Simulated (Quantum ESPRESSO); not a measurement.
# Collinear magnetic orders of Mn3CuN with Quantum ESPRESSO

A self-consistent run ends on one state, which hangs on the start. Several orders of Mn3CuN are started in Quantum ESPRESSO and their energies compared.

Calculated with Quantum ESPRESSO 7.5; PBE; plane waves with SSSP 1.3 efficiency PBE potentials, no spin-orbit coupling.

## 1. Starting point

It takes space group Pm-3m (No. 221, cubic). The conventional cell has a = 3.829 Å, b = 3.829 Å, c = 3.829 Å, α = 90.00°, β = 90.00°, γ = 90.00°. Nearest to Mn lie 2 N at 1.91 Å. Nearest to Cu lie 12 Mn at 2.71 Å. Nearest to N lie 6 Mn at 1.91 Å. Farther neighbours and most contacts between anions are not listed.

The cell comes from Materials Project 2023-11-01, a database of computed structures, and need not be the stable phase.

## 2. Start 1: ferro +++

The signs are those of the starting moments on the seeded atoms, the atoms that are given a moment.

Contents of pw.in:

```
&CONTROL
  calculation = 'scf'
  prefix = 'pwscf'
  outdir = './tmp'
  pseudo_dir = './pseudo'
  disk_io = 'nowf'
  tprnfor = .true.
  tstress = .true.
/
&SYSTEM
  ibrav = 0
  nat = 5
  ntyp = 3
  ecutwfc = 65
  ecutrho = 780
  nbnd = 46
  occupations = 'smearing'
  smearing = 'fd'
  degauss = 0.00734986
  nspin = 2
  starting_magnetization(1) = 0.2333
  starting_magnetization(2) = 0
  starting_magnetization(3) = 0
/
&ELECTRONS
  conv_thr = 1d-08
  electron_maxstep = 150
  mixing_beta = 0.3
  diago_david_ndim = 4
/
ATOMIC_SPECIES
Mn     54.9380 mn_pbe_v1.5.uspp.F.UPF
Cu     63.5460 Cu.paw.z_11.ld1.psl.v1.0.0-low.upf
N      14.0070 N.pbe-n-radius_5.UPF
CELL_PARAMETERS bohr
   7.2354722031    0.0000000000    0.0000000000
   0.0000000000    7.2354722031    0.0000000000
   0.0000000000    0.0000000000    7.2354722031
ATOMIC_POSITIONS crystal
Mn      0.0000000000    0.5000000000    0.5000000000
Mn      0.5000000000    0.5000000000    0.0000000000
Mn      0.5000000000    0.0000000000    0.5000000000
Cu      0.0000000000    0.0000000000    0.0000000000
N       0.5000000000    0.5000000000    0.5000000000
K_POINTS automatic
8 8 8 0 0 0
```

On the command line:

```
> OMP_NUM_THREADS=1 mpirun -n 2 pw.x -nk 2 -in pw.in > pw.out
```

What it wrote:

```text
Program PWSCF v.7.5 starts

     file Cu.paw.z_11.ld1.psl.v1.0.0-low.upf: wavefunction(s)  4S 3D renormalized
     Message from routine setup:
     using ibrav=0 with symmetry is DISCOURAGED, use correct ibrav instead

     K-points division:     npool     =       2
     Subspace diagonalization in iterative solution of the eigenvalue problem:

     G-vector sticks info
     --------------------
     sticks:   dense  smooth     PW     G-vecs:    dense   smooth      PW
     Sum        3249    1085    325               139513    26865    4385

     Using Slab Decomposition

     bravais-lattice index     =            0
     lattice parameter (alat)  =       7.2355  a.u.
     unit-cell volume          =     378.7919 (a.u.)^3
     number of atoms/cell      =            5
     number of atomic types    =            3
     number of electrons       =        61.00
     number of Kohn-Sham states=           46
     kinetic-energy cutoff     =      65.0000  Ry
     charge density cutoff     =     780.0000  Ry
     scf convergence threshold =      1.0E-08
     mixing beta               =       0.3000
     number of iterations used =            8  plain     mixing
     Exchange-correlation= PBE
                           (   1   4   3   4   0   0   0)

     celldm(1)=   7.235472  celldm(2)=   0.000000  celldm(3)=   0.000000
     celldm(4)=   0.000000  celldm(5)=   0.000000  celldm(6)=   0.000000

     crystal axes: (cart. coord. in units of alat)
               a(1) = (   1.000000   0.000000   0.000000 )
               a(2) = (   0.000000   1.000000   0.000000 )
               a(3) = (   0.000000   0.000000   1.000000 )

     reciprocal axes: (cart. coord. in units 2 pi/alat)
               b(1) = (  1.000000  0.000000  0.000000 )
               b(2) = (  0.000000  1.000000  0.000000 )
               b(3) = (  0.000000  0.000000  1.000000 )

     PseudoPot. # 1 for Mn read from file:
     mn_pbe_v1.5.uspp.F.UPF
     Pseudo is Ultrasoft + core correction, Zval = 15.0
     Generated by new atomic code, or converted to UPF format
     Using radial grid of  859 points,  6 beta functions with:
                l(1) =   0
                l(2) =   0
                l(3) =   1
                l(4) =   1
                l(5) =   2
                l(6) =   2
     Q(r) pseudized with  8 coefficients,  rinner =    0.950   0.950   0.950
                                                       0.950   0.950

     PseudoPot. # 2 for Cu read from file:
     Cu.paw.z_11.ld1.psl.v1.0.0-low.upf
     Pseudo is Projector augmented-wave + core cor, Zval = 11.0
     Generated using &quot;atomic&quot; code by A. Dal Corso  v.6.3MaX
     Shape of augmentation charge: PSQ
     Using radial grid of 1199 points,  6 beta functions with:
                l(1) =   0
                l(2) =   0
                l(3) =   1
                l(4) =   1
                l(5) =   2
                l(6) =   2
     Q(r) pseudized with 0 coefficients

     PseudoPot. # 3 for N  read from file:
     N.pbe-n-radius_5.UPF
     Pseudo is Ultrasoft + core correction, Zval =  5.0
     Generated using "atomic" code by A. Dal Corso  v.5.1
     Using radial grid of 1085 points,  4 beta functions with:
                l(1) =   0
                l(2) =   0
                l(3) =   1
                l(4) =   1
     Q(r) pseudized with 0 coefficients

     atomic species   valence    mass     pseudopotential
     Mn               15.00    54.93800     Mn( 1.00)
     Cu               11.00    63.54600     Cu( 1.00)
     N                 5.00    14.00700     N ( 1.00)

     Starting magnetic structure
     atomic species   magnetization
     Mn              0.233
     Cu              0.000
     N               0.000

     48 Sym. Ops., with inversion, found

   Cartesian axes

     site n.     atom                  positions (alat units)
         1        Mn     tau(   1) = (   0.0000000   0.5000000   0.5000000  )
         2        Mn     tau(   2) = (   0.5000000   0.5000000   0.0000000  )
         3        Mn     tau(   3) = (   0.5000000   0.0000000   0.5000000  )
         4        Cu     tau(   4) = (   0.0000000   0.0000000   0.0000000  )
         5        N      tau(   5) = (   0.5000000   0.5000000   0.5000000  )

     number of k points=    35  Fermi-Dirac smearing, width (Ry)=  0.0073
                       cart. coord. in units 2pi/alat
        k(    1) = (   0.0000000   0.0000000   0.0000000), wk =   0.0019531
        k(    2) = (   0.0000000   0.0000000   0.1250000), wk =   0.0117188
        k(    3) = (   0.0000000   0.0000000   0.2500000), wk =   0.0117188
        k(    4) = (   0.0000000   0.0000000   0.3750000), wk =   0.0117188
        k(    5) = (   0.0000000   0.0000000  -0.5000000), wk =   0.0058594
        [... 30 further k-points ...]

     Dense  grid:   139513 G-vectors     FFT dimensions: (  72,  72,  72)

     Smooth grid:    26865 G-vectors     FFT dimensions: (  40,  40,  40)

     Check: negative core charge=   -0.000014
     Generating pointlists ...
     new r_m :   0.2063 (alat units)  1.4923 (a.u.) for type    1
     new r_m :   0.2917 (alat units)  2.1105 (a.u.) for type    2
     new r_m :   0.2063 (alat units)  1.4923 (a.u.) for type    3

     Initial potential from superposition of free atoms

     starting charge      59.4995, renormalised to      61.0000
     Starting wfcs are   52 randomized atomic wfcs
     Checking if some PAW data can be deallocated...

     Self-consistent Calculation

     iteration #  1     ecut=    65.00 Ry     beta= 0.30
     Davidson diagonalization with overlap
     ethr =  1.00E-02,  avg # of iterations =  3.3

     total energy              =    -865.49075145 Ry
     estimated scf accuracy    <       5.20843426 Ry

     total magnetization       =     7.73 Bohr mag/cell
     absolute magnetization    =     7.89 Bohr mag/cell

     iteration #  2     ecut=    65.00 Ry     beta= 0.30
     Davidson diagonalization with overlap
     ethr =  8.54E-03,  avg # of iterations =  2.0

     total energy              =    -866.75394906 Ry
     estimated scf accuracy    <       1.61221167 Ry

     total magnetization       =     7.83 Bohr mag/cell
     absolute magnetization    =     8.43 Bohr mag/cell

     iteration #  3     ecut=    65.00 Ry     beta= 0.30
     Davidson diagonalization with overlap
     ethr =  2.64E-03,  avg # of iterations =  2.1

     total energy              =    -866.94357907 Ry
     estimated scf accuracy    <       0.05258758 Ry

     total magnetization       =     8.38 Bohr mag/cell
     absolute magnetization    =     8.87 Bohr mag/cell

     [... further iterations left out ...]

     iteration # 12     ecut=    65.00 Ry     beta= 0.30
     Davidson diagonalization with overlap
     ethr =  1.03E-07,  avg # of iterations =  1.9

     total energy              =    -866.96146181 Ry
     estimated scf accuracy    <       0.00000273 Ry

     total magnetization       =     7.61 Bohr mag/cell
     absolute magnetization    =     8.27 Bohr mag/cell

     iteration # 13     ecut=    65.00 Ry     beta= 0.30
     Davidson diagonalization with overlap
     ethr =  4.48E-09,  avg # of iterations =  2.1

     total energy              =    -866.96146275 Ry
     estimated scf accuracy    <       0.00000062 Ry

     total magnetization       =     7.61 Bohr mag/cell
     absolute magnetization    =     8.27 Bohr mag/cell

     iteration # 14     ecut=    65.00 Ry     beta= 0.30
     Davidson diagonalization with overlap
     ethr =  1.01E-09,  avg # of iterations =  1.0

     total energy              =    -866.96146270 Ry
     estimated scf accuracy    <       0.00000053 Ry

     total magnetization       =     7.61 Bohr mag/cell
     absolute magnetization    =     8.27 Bohr mag/cell

     iteration # 15     ecut=    65.00 Ry     beta= 0.30
     Davidson diagonalization with overlap
     ethr =  8.64E-10,  avg # of iterations =  1.2

     Magnetic moment per site  (integrated on atomic sphere of radius R)
     atom   1 (R=0.206)  charge= 11.9148  magn=  2.2093
     atom   2 (R=0.206)  charge= 11.9148  magn=  2.2093
     atom   3 (R=0.206)  charge= 11.9148  magn=  2.2093
     atom   4 (R=0.292)  charge= 10.0898  magn=  0.1436
     atom   5 (R=0.206)  charge=  4.2572  magn= -0.1132

     End of self-consistent calculation

     [... lines left out ...]
     the Fermi energy is    15.5892 ev

!    total energy              =    -866.96146278 Ry
     estimated scf accuracy    <          2.2E-09 Ry
     smearing contrib. (-TS)   =      -0.01139235 Ry
     internal energy E=F+TS    =    -866.95007043 Ry

     The total energy is F=E-TS. E is the sum of the following terms:
     one-electron contribution =    -323.50435055 Ry
     hartree contribution      =     204.83940276 Ry
     xc contribution           =    -129.93831524 Ry
     ewald contribution        =    -528.49406384 Ry
     one-center paw contrib.   =     -89.85274357 Ry

     total magnetization       =     7.61 Bohr mag/cell
     absolute magnetization    =     8.27 Bohr mag/cell

     convergence has been achieved in  15 iterations

     Forces acting on atoms (cartesian axes, Ry/au):

     atom    1 type  1   force =     0.00000000    0.00000000    0.00000000
     atom    2 type  1   force =     0.00000000    0.00000000    0.00000000
     atom    3 type  1   force =     0.00000000    0.00000000    0.00000000
     atom    4 type  2   force =     0.00000000    0.00000000    0.00000000
     atom    5 type  3   force =     0.00000000    0.00000000    0.00000000

     Total force =     0.000000     Total SCF correction =     0.000000

     Computing stress (Cartesian axis) and pressure

          total   stress  (Ry/bohr**3)                   (kbar)     P=        0.39
   0.00000268   0.00000000   0.00000000            0.39        0.00        0.00
   0.00000000   0.00000268   0.00000000            0.00        0.39        0.00
   0.00000000   0.00000000   0.00000268            0.00        0.00        0.39

=------------------------------------------------------------------------------=
   JOB DONE.
=------------------------------------------------------------------------------=
```

It took 3 min on 2 MPI ranks of AMD EPYC 7R43, shared host; peak memory 0.86 GiB.

Spin moment in the atom's sphere by atom:

```csv
atom,spin moment in the atom's sphere (μB)
Mn1,2.21
Mn2,2.21
Mn3,2.21
Cu4,0.14
N5,-0.11
```

Read from the output:

```yaml
smearing_term_ts: 0.1550 eV
pressure: 0.0395 GPa
magnetization: 7.607 μB
absolute_magnetization: 8.269 μB
final_state: ferromagnetic
```

Spin density in the ac plane at fractional y = 0.500, with atoms of Mn and N within 0.2 Å of it.

Ten even steps from '_' (-0.1 e/Å³) to '@' (3.9 e/Å³), each cell a mean:
```
________..--**##++::________
__________..::::::..________
____________________________
____________________________
::..____________________..::
##--..__________________::++
@@++..__________________::##
@@==..__________________::**
==::..__________________..--
..________________________..
____________________________
__________........__________
__________::==++--..________
________..==@@@@##::________
```
Columns run along a (3.8 Å), rows up along c (3.8 Å). Atoms in or near the plane, at fractional coordinates: Mn at (0.00, 0.50), Mn at (0.50, 0.00), N at (0.50, 0.50).

Valence density in the ac plane at fractional y = 0.500, with atoms of Mn and N within 0.2 Å of it. It is the smooth field of the valence electrons, not physical close to the nuclei.

Values in e/Å³, 14 rows by 14 columns, each cell a mean:
```
 0  0  0  0  1  6 16 17 13  3  1  0  0  0
 0  0  0  0  1  2  6  8  5  1  0  0  0  0
 0  0  0  0  0  1  1  2  1  1  0  0  0  0
 1  1  0  0  0  1  1  1  1  0  0  0  0  1
 4  2  1  0  1  1  2  2  1  1  0  1  1  3
15  9  2  1  1  2  3  3  2  1  1  1  5 13
12 15  4  1  1  2  3  3  3  2  1  2  8 17
17 13  3  1  1  2  3  3  3  2  1  1  6 16
 8  5  1  1  1  1  2  2  2  1  1  1  2  6
 1  1  0  0  0  1  1  1  1  1  0  0  1  1
 0  0  0  0  0  1  1  1  1  0  0  0  0  0
 0  0  0  0  0  1  3  4  2  1  0  0  0  0
 0  0  0  0  1  5 13 15  9  2  1  0  0  0
 0  0  0  0  1  8 17 12 15  4  1  0  0  0
```
Columns run along a (3.8 Å), rows up along c (3.8 Å). Atoms in or near the plane, at fractional coordinates: Mn at (0.00, 0.50), Mn at (0.50, 0.00), N at (0.50, 0.50).

[end of part 1 of 2]

[Logs and program files are shortened in this print: banners, set-up blocks, solver, clock and traceback lines can be left out without a mark of their own.]

[Logs are printed without paths, hosts, clocks, repeated set-up lines and the standing remarks that a program may print on its own settings, such as how far it seeks lower states.]

[Hosts, paths, dates, database ids (printed as entryN), source tags and the programs' standing remarks are cut or masked in the printed files.]

[Where a cell is said to come from a database of computed structures, the database is the Materials Project.]
